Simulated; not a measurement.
# From PBEsol to G0W0: ReSe2 (layers cut from the bulk crystal)

Aim: the quasiparticle gap of ReSe2 (layers cut from the bulk crystal), starting from PBEsol.

Program: an electronic-structure code. Level of theory: PBEsol, then G0W0 on it, plane waves, PAW. Results are calculated unless marked as measured.

## 1. The structure

The cell holds 12 atoms: 8 Se and 4 Re. Cell: a = 6.517 Å, b = 6.706 Å, c = 30.800 Å, α = 90.0°, β = 90.0°, γ = 119.8°. It derives from ReSe2. Vacuum lies along c.

The structure was relaxed with PBEsol-D3(BJ). The runs that relaxed it are not among those shown. Spin-orbit coupling is left out unless a step names it. The Coulomb interaction is cut off across the vacuum.

The logs state that the PAW files were generated under PBE.

## 2. The PBEsol band structure

Levels along a band path and on the mesh show where this functional puts the band edges.

This step: DFT, PBEsol, plane waves, PAW; PAW set soft_1.

File input.yaml:

```yaml
crystal:
  lattice:
    - [6.5168608899, -0.0687736726, 0.0]
    - [-3.2676615932, 5.8562068864, 0.0]
    - [0.0, 0.0, 30.8]
  atoms:
    - { symbol: Se, position: [0.9771816701, 0.3358341485, 0.445517196] }
    - { symbol: Se, position: [0.4865001905, 0.3878911192, 0.4386807865] }
    - { symbol: Se, position: [0.9872324562, 0.8465775793, 0.4594047552] }
    - { symbol: Se, position: [0.4805923478, 0.8814252825, 0.4536492854] }
    - { symbol: Re, position: [0.2021173185, 0.234041881, 0.4993166992] }
    - { symbol: Re, position: [0.6500650875, 0.2616883945, 0.497913531] }
    - { symbol: Re, position: [0.1481542775, 0.6246665988, 0.502086469] }
    - { symbol: Re, position: [0.5961020465, 0.6523131123, 0.5006833008] }
    - { symbol: Se, position: [0.8109869088, 0.039777414, 0.5405952448] }
    - { symbol: Se, position: [0.3176270172, 0.0049297109, 0.5463507146] }
    - { symbol: Se, position: [0.3117191745, 0.4984638741, 0.5613192135] }
    - { symbol: Se, position: [0.8210376949, 0.5505208449, 0.554482804] }
  periodic: [true, true, false]
kpoints:
  mp_grid: { grid: [4, 4, 1] }
  band_path:
    path:
      - [0, 0, 0]
      - [0.5, 0, 0]
      - [0.3333333333333, 0.3333333333333, 0]
      - [0, 0, 0]
    npoints: 10
hamiltonian:
  xc: pbesol
  pseudopotentials: { kind: paw, paw: { folder: soft_1 }, xc_functional: pbe }
scf:
  occupations: { method: fermi_dirac, width: 0.02 }
  n_extra_bands: 8
output:
  eigenvalues: true
  write_density: true
  write_potential: true
  elf: true
  volumetric_format: npy
```

Started as:

```bash
> dft run input.yaml --threads 4 --pin off --max-ram 17510MiB --backend cpu --events-out ev --progress --plain --runs-dir out
```

Numbers of over 12 decimals in the logs are rounded to 6 here.

What it wrote:

```text
scf.n_extra_bands = 8 over 94 filled bands (N_el = 188.0): the run solves 102 bands
Engine: dft, aarch64-unknown-linux-gnu
Pseudopotentials: kind: paw
Pseudopotential: Se, paw, valence charge 16, recommended cutoff 420 eV (normal), soft_1/Se.paw
Pseudopotential: Re, paw, valence charge 15, recommended cutoff 420 eV (normal), soft_1/Re.paw
Functional definition: PBEsol
  exchange = pbesol_x
  correlation = pbesol_c
Crystal: 12 atoms, lattice volume = 1168.532 Å³
Basis set: ecut = 420 eV, 22787 PW (Γ)
Bands: 102, of which v1, the nominal top of the filled ones, is band 94 counted from 1 (93 counted from 0)
Symmetry: 2 space group operations
Space group: P-1 (ITA 2), of the structure as read, at distance tolerance 1.1e-4 Å
k-points: 10 of 16
Non-local potential: Se, projectors of the file, l = 0: 2, l = 1: 2, l = 2: 3, l = 3: 1
Non-local potential: Re, projectors of the file, l = 0: 3, l = 1: 2, l = 2: 2, l = 3: 1
PAW form: soft (Blöchl's): semilocal exchange-correlation on the pseudo side does not see the compensation charge
PAW frozen core: Se, regenerated for the run's functional, and the local potential with it (the file was generated under x = pbe(κ = 0.804, μ = 0.219515), c = pbe(β = 0.066725))
PAW frozen core: Re, regenerated for the run's functional, and the local potential with it (the file was generated under x = pbe(κ = 0.804, μ = 0.219515), c = pbe(β = 0.066725))
PAW one-centre angular grid: Se, 590 points (default); XC on 64 Gauss nodes
PAW one-centre angular grid: Re, 590 points (default); XC on 64 Gauss nodes
Initial density: superposition of atomic densities (neutral atoms: chi_scale 0, normalization atom)
Initial wavefunctions: pseudopotential atomic-orbital guess
Functional: x = pbesol(κ = 0.804, μ = 0.123457), c = pbesol(β = 0.046)
SCF iter   1: F=—  HF=-86353.826932 eV  |F-HF|=—  |Δ(HF+E_count)|=         —  Δρ=1.65e-2  dr2=7.15e0  ethr=3.10e-3  ⟨swp⟩=11.8  Hψ=5344  notcnv=0
preconditioner: auto → Resta (q_TF=auto, 2.012 Å⁻¹)  ε∞=2.6  [insulator: Δε(μ)=1.463 eV  Ē_g=7.489 eV  σ=0.020 eV  W_gap=1.00  n_scr=158 (ndim 8)  ℏωp=9.5 eV  f_vac=0.771  D(μ)=0.00/eV (n_scr^D=0)  ε∞_Penn≈2.6  vacuum switching on, ρ_ref=4.1e-3 e/Å³]
SCF iter   2: F=—  HF=-86352.574470 eV  |F-HF|=—  |Δ(HF+E_count)|=    1.25e0  Δρ=1.25e-2  dr2=2.59e0  ethr=3.10e-3  ⟨swp⟩=4.0  Hψ=2039  notcnv=0  defer=24
SCF iter   3: F=—  HF=-86352.310618 eV  |F-HF|=—  |Δ(HF+E_count)|=   2.64e-1  Δρ=6.56e-3  dr2=1.44e0  ethr=1.38e-3  ⟨swp⟩=5.6  Hψ=1921  notcnv=0  defer=26
SCF iter   4: F=—  HF=-86352.104057 eV  |F-HF|=—  |Δ(HF+E_count)|=   2.07e-1  Δρ=2.53e-3  dr2=1.29e-1  ethr=7.64e-4  ⟨swp⟩=3.2  Hψ=1738  notcnv=0  defer=24
SCF iter   5: F=—  HF=-86352.090953 eV  |F-HF|=—  |Δ(HF+E_count)|=   1.31e-2  Δρ=1.43e-3  dr2=4.32e-2  ethr=6.88e-5  ⟨swp⟩=4.6  Hψ=2124  notcnv=0  defer=22
SCF iter   6: F=—  HF=-86352.089351 eV  |F-HF|=—  |Δ(HF+E_count)|=   1.60e-3  Δρ=6.33e-4  dr2=7.89e-3  ethr=2.30e-5  ⟨swp⟩=2.3  Hψ=1242  notcnv=0  defer=22
SCF iter   7: F=—  HF=-86352.090560 eV  |F-HF|=—  |Δ(HF+E_count)|=   1.21e-3  Δρ=1.41e-4  dr2=2.52e-4  ethr=4.20e-6  ⟨swp⟩=3.2  Hψ=1889  notcnv=0  defer=22
SCF iter   8: F=—  HF=-86352.090847 eV  |F-HF|=—  |Δ(HF+E_count)|=   2.87e-4  Δρ=5.78e-5  dr2=8.38e-5  ethr=1.34e-7  ⟨swp⟩=3.1  Hψ=2259  notcnv=0  defer=22
SCF iter   9: F=—  HF=-86352.090836 eV  |F-HF|=—  |Δ(HF+E_count)|=   1.13e-5  Δρ=2.54e-5  dr2=2.01e-5  ethr=4.46e-8  ⟨swp⟩=3.0  Hψ=1725  notcnv=0  defer=22
SCF iter  10: F=—  HF=-86352.090834 eV  |F-HF|=—  |Δ(HF+E_count)|=   1.30e-6  Δρ=4.40e-6  dr2=5.61e-7  ethr=1.07e-8  ⟨swp⟩=3.2  Hψ=1664  notcnv=0  defer=22
SCF iter  11: F=—  HF=-86352.090834 eV  |F-HF|=—  |Δ(HF+E_count)|=   1.94e-7  Δρ=2.85e-6  dr2=2.78e-7  ethr=5.32e-11  ⟨swp⟩=17.8  Hψ=4695  notcnv=0
SCF iter  12: F=—  HF=-86352.090834 eV  |F-HF|=—  |Δ(HF+E_count)|=   1.80e-8  Δρ=1.78e-6  dr2=1.16e-7  ethr=1.48e-10  ⟨swp⟩=2.0  Hψ=1286  notcnv=0
SCF iter  13: F=-86352.090834 eV  HF=-86352.090834 eV  |F-HF|=1.51e-8  |Δ(HF+E_count)|=   3.90e-9  Δρ=8.24e-7  dr2=2.06e-8  ethr=5.32e-11  ⟨swp⟩=3.0  Hψ=2211  notcnv=0
SCF 1 converged in 13 iterations: F = -86352.090834 eV  dr2 = 2.06e-8
  greatest PAW one-centre occupation: 1.000 electrons in one spin orbital (limit 2), on the Se atom at site 10 (counted from 0), in its partial waves of l = 2
NSCF: frozen V_eff on 31 k-points
WARN: The output density's exchange-correlation potential varies sharply where the density is thin. Do not read a vacuum level from v_tot or v_xc, or from such a field of the output density. On a cell that repeats whose density bears no net charge and no dipole along the vacuum's axis use v_es (v_loc + v_h of the components); under efield.dipole_correction with no amplitude use v_es + v_field, which holds any externa [...]
SCF converged after 13 iterations
Free energy (F): -86352.090834 eV
Harris-Foulkes:  -86352.090834 eV  (|F-HF|=1.51e-8)
Internal energy: -86352.090834 eV  (E = F + TS)
E sigma→0 (E₀):  -86352.090834 eV
Fermi energy:    -4.441500 eV
--- Per-component energies (eV) ---
  E_band       = -6822.503438
  E_kinetic    = 2987.608151
  E_local      = -538493.913110  (includes V_loc(G=0)·N_el)
  E_nonlocal   = -2486.519048
  E_hartree    = 267592.795717
  E_xc         = -2095.612316
  E_vxc        = -1885.598712  (∫ρ·V_xc dr)
  E_paw        = -50995.994381  (= ΣΔE_a)
  E_vpaw       = -2129.660512  (= ΣTr[D̂ρ^β])
  E_aug_tail   = -0.002718  (compensation charges beyond the density's cutoff)
  E_ewald      = 237130.545951
  E_core_change = 9.000921  (= ΣΔE_core)
  E_smearing   = -0.000000  (= −TS)
  E_closure    = -0.000000  (closes the sum)
  Σ components = -86352.090834   (vs F -86352.090834, Δ=0.00e0)
--- Band table (eV; the first three rows and the last of 10) ---
  k-point 0: bands = [... 90 lower, -5.5582, -5.5538, -5.1505, -5.1014, -3.7783, -3.1952, -3.0546, -2.9867, ... 4 higher]
  k-point 1: bands = [... 90 lower, -5.8528, -5.7900, -5.3090, -5.1383, -3.7569, -3.2857, -3.1619, -3.0272, ... 4 higher]
  k-point 2: bands = [... 90 lower, -6.0543, -5.8770, -5.5518, -5.1781, -3.7087, -3.4379, -3.2736, -3.1962, ... 4 higher]
  k-point 9: bands = [... 90 lower, -6.0135, -5.9302, -5.6163, -5.5686, -3.6166, -3.3437, -3.2951, -3.1560, ... 4 higher]
```

Run time: 68 s. Hardware: 4 threads of Arm Neoverse V2, shared host; peak memory 3.8 GiB; 4.4 min of CPU time.

Reading the cycles: dr2 is the Hartree energy of the density residual (eV), the measure of convergence; HF is the Harris–Foulkes estimate of the energy, which meets the free energy F at convergence.

This step gave:

| Item | Value |
| --- | --- |
| filled bands | 94 |
| gap | 1.292 eV |
| valence top at | k = (0.100, 0.000, 0.000) |
| conduction bottom at | Γ |
| least direct gap | 1.315 eV |
| cell height | 30.80 Å |
| thickness between outer atoms | 3.777 Å |
| ionisation potential (top face) | 5.070 eV |
| electron affinity (top face) | 3.778 eV |

Over mesh and path the gap is 1.292 eV, from k = (0.100, 0.000, 0.000) to k = Γ. The least direct gap found is 1.315 eV, at k = (0.050, 0.000, 0.000). On the 4×4×1 mesh alone the same run gives 1.323 eV, so that mesh misses an edge of PBEsol: 1.323 − 1.292 = +0.031 eV. The program's warnings for this run: xc potential rough in thin density.

Electronic bands along the path, in eV, zero at the top of the highest nominally filled band:

| point | band 91 | band 92 | band 93 | band 94 | band 95 | band 96 | band 97 | band 98 |
| --- | --- | --- | --- | --- | --- | --- | --- | --- |
| Γ | -0.49 | -0.48 | -0.08 | -0.03 | 1.29 | 1.87 | 2.02 | 2.08 |
| halfway | -0.73 | -0.65 | -0.58 | -0.11 | 1.43 | 1.65 | 1.88 | 1.91 |
| M | -0.77 | -0.69 | -0.65 | -0.39 | 1.53 | 1.58 | 1.59 | 1.72 |
| halfway | -0.84 | -0.71 | -0.55 | -0.51 | 1.41 | 1.47 | 1.68 | 1.88 |
| K | -0.98 | -0.69 | -0.58 | -0.50 | 1.37 | 1.47 | 1.77 | 1.95 |
| halfway | -0.72 | -0.63 | -0.44 | -0.17 | 1.37 | 1.73 | 1.76 | 1.95 |
| Γ | -0.49 | -0.48 | -0.08 | -0.03 | 1.29 | 1.87 | 2.02 | 2.08 |

Valence density in the ca plane at fractional y = 0.234, with atoms of Re within 0.2 Å of it. It is the smooth field of the valence electrons, not physical close to the nuclei.

Ten steps, logarithmic in the rise over the least value, from '0' (0.0 e/Å³) to '9' (6.9 e/Å³), each cell a mean:
```
00000000000000012457654323333211000000000000
00000000000000012456654323333221000000000000
00000000000000002345544333333211000000000000
00000000000000001234444555432210000000000000
00000000000000000122346887532110000000000000
00000000000000000012348999632110000000000000
00000000000000000122348999642110000000000000
00000000000000001233346887532210000000000000
00000000000000012344444554432211000000000000
00000000000000012344443444332211000000000000
00000000000000012344444454332211000000000000
00000000000000001234445787532211000000000000
00000000000000001123347999743211000000000000
00000000000000000112348999743211000000000000
00000000000000000122347898642211000000000000
00000000000000001234445666432211000000000000
00000000000000001345554333333211000000000000
```
Columns run along c (16.0 Å, from fractional 0.22 to 0.74 of the cell), rows up along a (6.5 Å). Atoms in or near the plane, at fractional coordinates: Re at (0.50, 0.20), Re at (0.50, 0.65).

ELF in the ca plane at fractional y = 0.234, with atoms of Re within 0.2 Å of it. It is the smooth field of the valence electrons, not physical close to the nuclei.

Ten even steps from '0' (0.00) to '9' (0.86), each cell a mean:
```
00000000014799987863124555320000000000000000
00000000014799987763135566531000000000000000
00000000002589988863235655320000000000000000
00000000000245677743433432100000000000000000
00000000000001234347763221000000000000000000
00000000000000112367685221000000000000000000
00000000000011233368785221000000000000000000
00000000001245666446753232100000000000000000
00000000012578887533432333210000000000000000
00000000014689887644544433210000000000000000
00000000013689888633432332100000000000000000
00000000002467887535652222100000000000000000
00000000000134555357775332110000000000000000
00000000000000123367576333211000000000000000
00000000000001234347774222211000000000000000
00000000000135677644542221100000000000000000
00000000002589999863224442100000000000000000
```
Columns run along c (16.0 Å, from fractional 0.26 to 0.78 of the cell), rows up along a (6.5 Å). Atoms in or near the plane, at fractional coordinates: Re at (0.50, 0.20), Re at (0.50, 0.65).

(Continued in part 2 of 2.)

[Paths, hosts, dates, memory and timing lines, banners, echoed tables and standing remarks are left out of the program output.]

[Logs are printed without paths, hosts, clocks, repeated set-up lines and the standing remarks that a program may print on its own settings, such as how far it seeks lower states.]

[Runs of the session that timed out or met a known fault of the program may be left out.]

[Cells called generated may have been cut or substituted from an entry of the Crystallography Open Database or the Materials Project.]

[Hosts, paths, dates, database ids (printed as entryN), source tags and the programs' standing remarks are cut or masked in the printed files.]
